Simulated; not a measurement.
# LiMnO2: parallel and opposed starts, part 2 of 2

Wanted: the moments of LiMnO2 and the energy of each order that was tried.

Plane-wave spin-polarised DFT; first run at PBEsol with U = 4 eV on Mn d; each input names its own settings.

So far, largest site moment (μB): step 2 (start 1: ferro +) 3.31.

**3. Run 2 (antiferro q=(0,1/2,1/2) +−)**

Level of this step: PBEsol with U = 4 eV on Mn d; plane-wave spin-polarised DFT, collinear, PAW, self-consistent single point; PAW set soft_1.

Wavevectors q are in fractions of the reciprocal vectors of the first cell as typed.

Now an order with opposed moments, at the same cutoff and smearing.

The shells start from the occupation matrices of the lowest run so far, in the hope that the orders share one orbital state.

This order needs a doubled cell of 8 atoms.

Contents of input.yaml:

```yaml
crystal:
  lattice:
    - [2.7203706519, -1.404937245, 0.0]
    - [5.4407413038, 2.80987449, 0.0]
    - [0.3526820471, 1.404937245, 4.8062556516]
  atoms:
    - { symbol: Li, position: [0.5, 0.0, 0.5] }
    - { symbol: Li, position: [0.5, 0.5, 0.5] }
    - { symbol: Mn, position: [0.0, 0.0, 0.0], spin: 4.5 }
    - { symbol: Mn, position: [0.0, 0.5, 0.0], spin: -4.5 }
    - { symbol: O, position: [0.72637246, 0.24630354, 0.23376538] }
    - { symbol: O, position: [0.72637246, 0.74630354, 0.23376538] }
    - { symbol: O, position: [0.27362754, 0.75369646, 0.76623462] }
    - { symbol: O, position: [0.27362754, 0.25369646, 0.76623462] }
magnetization:
  spin_polarized: true
kpoints:
  mp_grid: { grid: [11, 6, 6] }
hamiltonian:
  xc: pbesol
  hubbard:
    occupation_matrices:
      a1_more:
        matrix:
          - [0.998, 0.0004, 0.0, 0.0004, 0.0]
          - [0.0004, 0.991, 0.0, -0.0068, 0.0]
          - [0.0, 0.0, 0.6198, 0.0, 0.2258]
          - [0.0004, -0.0068, 0.0, 0.9915, 0.0]
          - [0.0, 0.0, 0.2258, 0.0, 0.8632]
      a1_less:
        matrix:
          - [0.0781, -0.0118, 0.0, 0.0054, 0.0]
          - [-0.0118, 0.1031, 0.0, 0.026, 0.0]
          - [0.0, 0.0, 0.2174, 0.0, -0.088]
          - [0.0054, 0.026, 0.0, 0.1123, 0.0]
          - [0.0, 0.0, -0.088, 0.0, 0.1309]
    sites:
      - { site: 2, l: d, u_eff: 4.0, starting_ns: [{ spin: up, occupation_matrix: a1_more }, { spin: down, occupation_matrix: a1_less }] }
      - { site: 3, l: d, u_eff: 4.0, starting_ns: [{ spin: up, occupation_matrix: a1_less }, { spin: down, occupation_matrix: a1_more }] }
  pseudopotentials: { kind: paw, paw: { folder: soft_1 }, xc_functional: pbe }
scf:
  occupations: { method: fermi_dirac, width: 0.05 }
  lower_state_search: "off"
checkpoint:
  write: ground.run
  compress: false
  write_wavefunctions: false
  write_every: 100000
```

Launch:

```bash
$ dft run input.yaml --threads 4 --pin off --max-ram 8192MiB --backend cpu --events-out ev --progress --plain --runs-dir out
```

Numbers of over 12 decimals in the logs are rounded to 6 here.

The log of the run:

```text
[...]
Crystal: 8 atoms, lattice volume = 73.477 Å³
Basis set: ecut = 420 eV, 1441 PW (Γ)
Bands: 43, of which v1, the nominal top of the filled ones, is band 30 counted from 1 (29 counted from 0)
Symmetry: 2 space group operations
[...]
k-points: 200 of 396
[...]
Starting moments: Σ|m| = 9 μB on 2 of 8 sites
Starting magnetic order: antiferromagnet; a translation exchanges its spin sublattices: spin-degenerate at every k-point
[...]
the translation (0, 0.5, 0) carries every atom to within crystal.symmetry.tolerance of an atom of its element with the starting moment reversed, but both spin channels are solved: the dense FFT box has an odd point count along it
SCF iter   1: F=—  HF=-10391.521442 eV  |F-HF|=—  |Δ(HF+E_count)|=         —  Δρ=1.20e-1 (↑1.20e-1 ↓1.20e-1)  dr2=3.59e1  dr2_m=1.16e0  M=-0.000 μB ∫|m|=7.565 μB  β_m=0.30  ethr=3.10e-3  ⟨swp⟩=5.5  Hψ=61079  notcnv=0  defer=62
[...]
spin=Collinear: Resta preconditioning applied to the charge; magnetization (m = ρ↑ − ρ↓) channel mixes plain (no charge-response kernel on spin).
SCF iter   2: F=—  HF=-10387.535400 eV  |F-HF|=—  |Δ(HF+E_count)|=    3.99e0  Δρ=3.81e-2 (↑3.81e-2 ↓3.81e-2)  dr2=1.42e0  dr2_m=4.83e-1  M=-0.000 μB ∫|m|=8.164 μB  β_m=0.30  ethr=3.10e-3  ⟨swp⟩=3.0  Hψ=39392  notcnv=0  defer=1484
[...]
SCF iter   8: F=—  HF=-10388.070338 eV  |F-HF|=—  |Δ(HF+E_count)|=   4.14e-3  Δρ=8.54e-4 (↑8.54e-4 ↓8.54e-4)  dr2=1.38e-3  dr2_m=1.49e-4  M=-0.000 μB ∫|m|=8.201 μB  β_m=0.30  ethr=6.13e-7  ⟨swp⟩=2.0  Hψ=29154  notcnv=0  defer=2502
[...]
spin-set hold released at iteration 8 (site moments contracting): the magnetisation degrees of freedom join the quasi-Newton model from the next iteration; the mixer history was flushed
SCF iter   9: F=—  HF=-10388.071976 eV  |F-HF|=—  |Δ(HF+E_count)|=   1.64e-3  Δρ=5.87e-4 (↑5.87e-4 ↓5.87e-4)  dr2=2.09e-4  dr2_m=1.81e-4  M=-0.000 μB ∫|m|=8.197 μB  β_m=0.65  ethr=6.13e-7  ⟨swp⟩=2.0  Hψ=25902  notcnv=0  defer=2502
[...]
SCF iter  17: F=-10388.074061 eV  HF=-10388.074061 eV  |F-HF|=1.06e-10  |Δ(HF+E_count)|=   2.06e-8  Δρ=2.22e-7 (↑2.22e-7 ↓2.21e-7)  dr2=8.63e-11  dr2_m=7.00e-12  M=-0.000 μB ∫|m|=8.177 μB  ethr=1.23e-11  ⟨swp⟩=1.0  Hψ=45494  notcnv=0
SCF 1 converged in 17 iterations: F = -10388.074061 eV  dr2 = 8.63e-11
[...]
SCF converged after 17 iterations
[...]
Magnetization: -0.0000 μB (30.0000 up, 30.0000 down)
Absolute magnetization: 8.2035 μB (∫|ρ↑−ρ↓|, with the PAW one-centre terms)
[...]
Per-site moments (μB) at R_I (Å): [(0.00173303, 0.860140), (-0.00173296, 0.860140), (3.286635, 0.793038), (-3.286636, 0.793038), (-0.045668, 0.793038), (0.045668, 0.793038), (-0.045668, 0.793038), (0.045668, 0.793038)]
Free energy (F): -10388.074061 eV
[...]
Internal energy: -10388.074061 eV  (E = F + TS)
E sigma→0 (E₀):  -10388.074061 eV
Fermi energy:    9.645374 eV
[...]
--- Specified on-site occupations, and those of the state reported ---
  electrons in the specified blocks: 10.2106 specified, 10.2426 found
  site 3 (l=d) ↑: largest change of an orbital's occupation 0.0133; electrons 0.6418 specified, 0.6600 found; spectral distance 0.0127
  site 2 (l=d) ↓: largest change of an orbital's occupation 0.0133; electrons 0.6418 specified, 0.6600 found; spectral distance 0.0127
[...]
Occupation matrices written to <dir>
```

The job ended after 41 s (4 threads of Arm Neoverse V1, shared host; peak memory 1.2 GiB).

Site moment by atom:

| atom | site moment (μB) |
| --- | --- |
| Li1 | 0.00 |
| Li2 | 0.00 |
| Mn3 | 3.29 |
| Mn4 | -3.29 |
| O5 | -0.05 |
| O6 | 0.05 |
| O7 | -0.05 |
| O8 | 0.05 |

The run ends antiferromagnetic, with moments up to 3.29 μB, 14.4 meV an atom below the first run in free energy.

**4. Run 3 (antiferro q=(1/2,1/2,0) +−)**

The density is converged from the given moments; the state reached depends on that start.

To compare like with like, the orbital state of the lowest run so far is carried over.

The cell is doubled to 8 atoms to hold this order.

This run holds the same structure in another cell (a 3.062 → 6.123 Å, b 6.123 → 5.441 Å, c 5.020 → 5.358 Å, α 79.0 → 116.2°, β 93.8 → 113.1°, γ 54.6 → 27.3°).

Contents of input.yaml:

```yaml
crystal:
  lattice:
    - [5.4407413038, -2.80987449, 0.0]
    - [5.4407413038, 0.0, 0.0]
    - [-2.3676886048, 0.0, 4.8062556516]
  atoms:
    - { symbol: Li, position: [0.0, 0.5, 0.5] }
    - { symbol: Li, position: [0.5, 0.5, 0.5] }
    - { symbol: Mn, position: [0.0, 0.0, 0.0], spin: 4.5 }
    - { symbol: Mn, position: [0.5, 0.0, 0.0], spin: -4.5 }
    - { symbol: O, position: [0.0, 0.72637246, 0.23376538] }
    - { symbol: O, position: [0.5, 0.72637246, 0.23376538] }
    - { symbol: O, position: [0.0, 0.27362754, 0.76623462] }
    - { symbol: O, position: [0.5, 0.27362754, 0.76623462] }
magnetization:
  spin_polarized: true
kpoints:
  mp_grid: { grid: [6, 12, 6] }
hamiltonian:
  xc: pbesol
  hubbard:
    occupation_matrices:
      a1_more:
        matrix:
          - [0.9963, 0.0011, -0.0007, 0.0004, 0.0007]
          - [0.0011, 0.9878, -0.0035, -0.0065, 0.003]
          - [-0.0007, -0.0035, 0.6236, -0.002, 0.2252]
          - [0.0004, -0.0065, -0.002, 0.9914, 0.0015]
          - [0.0007, 0.003, 0.2252, 0.0015, 0.8621]
      a1_less:
        matrix:
          - [0.0852, -0.0107, -0.0008, 0.0052, -0.0002]
          - [-0.0107, 0.1146, -0.0037, 0.0249, -0.0017]
          - [-0.0008, -0.0037, 0.2163, -0.0018, -0.0843]
          - [0.0052, 0.0249, -0.0018, 0.1138, -0.0012]
          - [-0.0002, -0.0017, -0.0843, -0.0012, 0.1302]
    sites:
      - { site: 2, l: d, u_eff: 4.0, starting_ns: [{ spin: up, occupation_matrix: a1_more }, { spin: down, occupation_matrix: a1_less }] }
      - { site: 3, l: d, u_eff: 4.0, starting_ns: [{ spin: up, occupation_matrix: a1_less }, { spin: down, occupation_matrix: a1_more }] }
  pseudopotentials: { kind: paw, paw: { folder: soft_1 }, xc_functional: pbe }
scf:
  occupations: { method: fermi_dirac, width: 0.05 }
  lower_state_search: "off"
checkpoint:
  write: ground.run
  compress: false
  write_wavefunctions: false
  write_every: 100000
```

The log of the run:

```text
[...]
Free energy (F): -10388.007640 eV
[...]
Internal energy: -10388.007640 eV  (E = F + TS)
E sigma→0 (E₀):  -10388.007640 eV
Fermi energy:    9.629052 eV
[...]
--- Specified on-site occupations, and those of the state reported ---
  electrons in the specified blocks: 10.2426 specified, 10.2199 found
[...]
Occupation matrices written to <dir>
[key lines of the parts left out:]
SCF converged after 16 iterations
Magnetization: 0.0000 μB (30.0000 up, 30.0000 down)
```

Run time: 21 s. Hardware: 4 threads; peak memory 1.2 GiB; 84 s of CPU time.

Site moment by atom:

| atom | site moment (μB) |
| --- | --- |
| Li1 | 0.00 |
| Li2 | 0.00 |
| Mn3 | 3.30 |
| Mn4 | -3.30 |
| O5 | 0.05 |
| O6 | -0.05 |
| O7 | 0.05 |
| O8 | -0.05 |

The run ends antiferromagnetic, with moments up to 3.30 μB, 6.14 meV an atom below the first run in free energy.

**5. Start 4: antiferro q=(1/2,1/2,1/2) +−**

To compare like with like, the orbital state of the lowest run so far is carried over.

The cell is doubled to 8 atoms to hold this order.

This run holds the same structure in another cell (c 5.358 → 5.020 Å, α 116.2 → 86.0°, β 113.1 → 79.0°).

input.yaml, the sections that differ from step 4:

```yaml
crystal:
  lattice:
    - [5.4407413038, -2.80987449, 0.0]
    - [5.4407413038, 0.0, 0.0]
    - [0.3526820471, -1.404937245, 4.8062556516]
  atoms:
    - { symbol: Li, position: [0.75, 0.5, 0.5] }
    - { symbol: Li, position: [0.25, 0.5, 0.5] }
    - { symbol: Mn, position: [0.0, 0.0, 0.0], spin: 4.5 }
    - { symbol: Mn, position: [0.5, 0.0, 0.0], spin: -4.5 }
    - { symbol: O, position: [0.88311731, 0.72637246, 0.23376538] }
    - { symbol: O, position: [0.38311731, 0.72637246, 0.23376538] }
    - { symbol: O, position: [0.61688269, 0.27362754, 0.76623462] }
    - { symbol: O, position: [0.11688269, 0.27362754, 0.76623462] }
kpoints:
  mp_grid: { grid: [11, 11, 11] }
# magnetization, hamiltonian, scf, checkpoint: as in step 4
```

The log of the run:

```text
[...]
Crystal: 8 atoms, lattice volume = 73.477 Å³
Basis set: ecut = 420 eV, 1449 PW (Γ), FFT grids on a1−a2, a2, a3
Bands: 43, of which v1, the nominal top of the filled ones, is band 30 counted from 1 (29 counted from 0)
Symmetry: 2 space group operations
k-points: 666 of 1331
[...]
Starting moments: Σ|m| = 9 μB on 2 of 8 sites
[...]
Free energy (F): -10388.010286 eV
[...]
Internal energy: -10388.010286 eV  (E = F + TS)
E sigma→0 (E₀):  -10388.010286 eV
Fermi energy:    9.615426 eV
[...]
--- Specified on-site occupations, and those of the state reported ---
  electrons in the specified blocks: 10.2426 specified, 10.2205 found
[...]
Occupation matrices written to <dir>
[key lines of the parts left out:]
SCF converged after 15 iterations
Magnetization: 0.0000 μB (30.0000 up, 30.0000 down)
```

The job ended after 49 s (4 threads; peak memory 2.8 GiB; 3.2 min of CPU time).

The run ends antiferromagnetic, with moments up to 3.30 μB, 6.47 meV an atom below the first run in free energy.

**6. Start 5: antiferro q=(0,0,1/2) +−**

The shells start from the occupation matrices of the lowest run so far, in the hope that the orders share one orbital state.

The cell is doubled to 8 atoms to hold this order.

This run holds the same structure in another cell (a 6.123 → 3.062 Å, b 5.441 → 3.062 Å, c 5.020 → 10.716 Å, α 86.0 → 113.1°, β 79.0 → 113.1°, γ 27.3 → 54.6°).

input.yaml, the sections that differ from step 5:

```yaml
crystal:
  lattice:
    - [2.7203706519, -1.404937245, 0.0]
    - [2.7203706519, 1.404937245, 0.0]
    - [-4.7353772096, 0.0, 9.6125113032]
  atoms:
    - { symbol: Li, position: [0.5, 0.5, 0.25] }
    - { symbol: Li, position: [0.5, 0.5, 0.75] }
    - { symbol: Mn, position: [0.0, 0.0, 0.0], spin: 4.5 }
    - { symbol: Mn, position: [0.0, 0.0, 0.5], spin: -4.5 }
    - { symbol: O, position: [0.72637246, 0.72637246, 0.11688269] }
    - { symbol: O, position: [0.72637246, 0.72637246, 0.61688269] }
    - { symbol: O, position: [0.27362754, 0.27362754, 0.38311731] }
    - { symbol: O, position: [0.27362754, 0.27362754, 0.88311731] }
kpoints:
  mp_grid: { grid: [12, 12, 3] }
# magnetization, hamiltonian, scf, checkpoint: as in step 5
```

The log of the run:

```text
[...]
Crystal: 8 atoms, lattice volume = 73.477 Å³
Basis set: ecut = 420 eV, 1425 PW (Γ)
Bands: 43, of which v1, the nominal top of the filled ones, is band 30 counted from 1 (29 counted from 0)
Symmetry: 2 space group operations
k-points: 218 of 432
[...]
Starting moments: Σ|m| = 9 μB on 2 of 8 sites
[...]
Free energy (F): -10387.958419 eV
[...]
Internal energy: -10387.958418 eV  (E = F + TS)
E sigma→0 (E₀):  -10387.958418 eV
Entropy (-TS):   -0.000000 eV (-0.000 meV/atom)
Fermi energy:    9.792448 eV
[...]
--- Specified on-site occupations, and those of the state reported ---
  electrons in the specified blocks: 10.2426 specified, 10.2132 found
[...]
Occupation matrices written to <dir>
[key lines of the parts left out:]
SCF converged after 12 iterations
Magnetization: 0.0000 μB (30.0000 up, 30.0000 down)
```

Elapsed: 14 s, on 4 threads; peak memory 1.2 GiB; 55 s of CPU time.

The run ends antiferromagnetic, with moments up to 3.31 μB.

**7. Run 6 (ferro +)**

An open shell under U can end in several orbital states, so this order is run again from the occupation matrices of the lowest run so far.

Contents of input.yaml:

```yaml
crystal:
  lattice:
    - [2.7203706519, -1.404937245, 0.0]
    - [2.7203706519, 1.404937245, 0.0]
    - [-2.3676886048, 0.0, 4.8062556516]
  atoms:
    - { symbol: Li, position: [0.5, 0.5, 0.5] }
    - { symbol: Mn, position: [0.0, 0.0, 0.0], spin: 4.5 }
    - { symbol: O, position: [0.72637246, 0.72637246, 0.23376538] }
    - { symbol: O, position: [0.27362754, 0.27362754, 0.76623462] }
magnetization:
  spin_polarized: true
kpoints:
  mp_grid: { grid: [12, 12, 6] }
hamiltonian:
  xc: pbesol
  hubbard:
    occupation_matrices:
      a1_more:
        matrix:
          - [0.9963, 0.0011, -0.0007, 0.0004, 0.0007]
          - [0.0011, 0.9878, -0.0035, -0.0065, 0.003]
          - [-0.0007, -0.0035, 0.6236, -0.002, 0.2252]
          - [0.0004, -0.0065, -0.002, 0.9914, 0.0015]
          - [0.0007, 0.003, 0.2252, 0.0015, 0.8621]
      a1_less:
        matrix:
          - [0.0852, -0.0107, -0.0008, 0.0052, -0.0002]
          - [-0.0107, 0.1146, -0.0037, 0.0249, -0.0017]
          - [-0.0008, -0.0037, 0.2163, -0.0018, -0.0843]
          - [0.0052, 0.0249, -0.0018, 0.1138, -0.0012]
          - [-0.0002, -0.0017, -0.0843, -0.0012, 0.1302]
    sites:
      - { site: 1, l: d, u_eff: 4.0, starting_ns: [{ spin: up, occupation_matrix: a1_more }, { spin: down, occupation_matrix: a1_less }] }
  pseudopotentials: { kind: paw, paw: { folder: soft_1 }, xc_functional: pbe }
scf:
  occupations: { method: fermi_dirac, width: 0.05 }
  lower_state_search: "off"
checkpoint:
  write: ground.run
  compress: false
  write_wavefunctions: false
  write_every: 100000
```

The log of the run:

```text
[...]
Crystal: 4 atoms, lattice volume = 36.739 Å³
Basis set: ecut = 420 eV, 715 PW (Γ)
Bands: 22, of which v1, the nominal top of the filled ones, is band 15 counted from 1 (14 counted from 0)
Symmetry: 2 space group operations
k-points: 436 of 864
[...]
Starting moments: Σ|m| = 4.5 μB on 1 of 4 sites
[...]
Free energy (F): -5193.979244 eV
[...]
Internal energy: -5193.979244 eV  (E = F + TS)
E sigma→0 (E₀):  -5193.979244 eV
Entropy (-TS):   -0.000000 eV (-0.000 meV/atom)
Fermi energy:    9.786530 eV
[...]
--- Specified on-site occupations, and those of the state reported ---
  electrons in the specified blocks: 5.1213 specified, 5.1064 found
[...]
Occupation matrices written to <dir>
[key lines of the parts left out:]
SCF converged after 13 iterations
Magnetization: 4.0000 μB (17.0000 up, 13.0000 down)
```

It took 15 s on 4 threads; peak memory 0.82 GiB; 53 s of CPU time.

The run ends ferromagnetic, with moments up to 3.31 μB.

It ends on the same state as the earlier run of this order.

**8. Energies of the orders**

Lowest of the starts tried; no proof of the ground state. Ranking, by row:

| typed order | final state | order kept | energy over the lowest (meV an atom) | energy (meV a magnetic atom) | largest moment (μB) | net moment (μB a cell) | atoms |
| --- | --- | --- | --- | --- | --- | --- | --- |
| antiferro q=(0,1/2,1/2) +- | antiferromagnetic | yes | 0 | 0 | 3.287 | 0 | 8 |
| antiferro q=(1/2,1/2,1/2) +- | antiferromagnetic | yes | 7.972 | 31.89 | 3.297 | 0 | 8 |
| antiferro q=(1/2,1/2,0) +- | antiferromagnetic | yes | 8.303 | 33.21 | 3.296 | 0 | 8 |
| ferro + | ferromagnetic | yes | 14.45 | 57.79 | 3.309 | 4 | 4 |
| antiferro q=(0,0,1/2) +- | antiferromagnetic | yes | 14.46 | 57.82 | 3.308 | 0 | 8 |

**9. Against a Heisenberg model**

Couplings from a run on the lowest state (constrained moments), the nearest shells, then any above a tenth of the largest J:

| pair | distance (Å) | mean J (meV) | range within the shell (meV) |
| --- | --- | --- | --- |
| Mn–Mn | 2.81 | -11.2 | 0 |
| Mn–Mn | 3.06 | -3.17 | 0.72 |
| Mn–Mn | 5.02 | 0.0651 | 0.062 |
| Mn–Mn | 5.36 | -0.0604 | 0 |
| Mn–Mn | 5.44 | -0.0325 | 0 |
| Mn–Mn | 5.62 | -0.355 | 0 |
| Mn–Mn | 5.70 | -0.197 | 0 |
| Mn–Mn | 6.05 | 0.0708 | 0.0071 |

With E = −Σ J e·e over ordered pairs, summed pair by pair out to 11.66 Å, the orders cost (meV a magnetic atom):

| typed order | self-consistent | from the couplings |
| --- | --- | --- |
| antiferro q=(0,1/2,1/2) +- | 0.0 | 0.0 |
| antiferro q=(1/2,1/2,1/2) +- | 31.9 | 33.4 |
| antiferro q=(1/2,1/2,0) +- | 33.2 | 34.7 |
| ferro + | 57.8 | 58.6 |
| antiferro q=(0,0,1/2) +- | 57.8 | 58.8 |

**10. What came out**

| Item | Value |
| --- | --- |
| lowest state found | antiferromagnetic (typed antiferro q=(0,1/2,1/2) +−) |
| largest site moment in that state | 3.29 μB |
| net moment a cell in that state | 0 μB |
| next state | antiferromagnetic, 31.9 meV a magnetic atom higher |

In words: Of the runs that finished, the antiferromagnetic state from the start «antiferro q=(0,1/2,1/2) +−» lies lowest, with moments up to 3.29 μB, 32 meV a magnetic atom below the next, another antiferromagnetic state. The moments on Mn change by no more than 1 % between the orders, so they keep their size. The couplings rank the orders as the self-consistent runs do; the largest miss is 1.53 meV, on an order at 31.9 meV.

Caveats: The k meshes of the cells are not all equivalent, which blurs small differences. Only 5 distinct end states were reached, which is no proof of the ground state: further patterns and wavevectors are not in the ranking. The cell is a computed entry of a database, at its computed volume; whether it is the phase that this substance takes at low temperature was not checked, so the results belong to this structure alone. The program's own search for lower states was off in the run that this rests on.

[Logs and program files are shortened in this print: banners, set-up blocks, solver, clock and traceback lines can be left out without a mark of their own.]

[Logs are printed without paths, hosts, clocks, repeated set-up lines and the standing remarks that a program may print on its own settings, such as how far it seeks lower states.]

[Hosts, paths, dates, database ids (printed as entryN), source tags and the programs' standing remarks are cut or masked in the printed files.]

[Where a cell is said to come from a database of computed structures, the database is the Materials Project.]
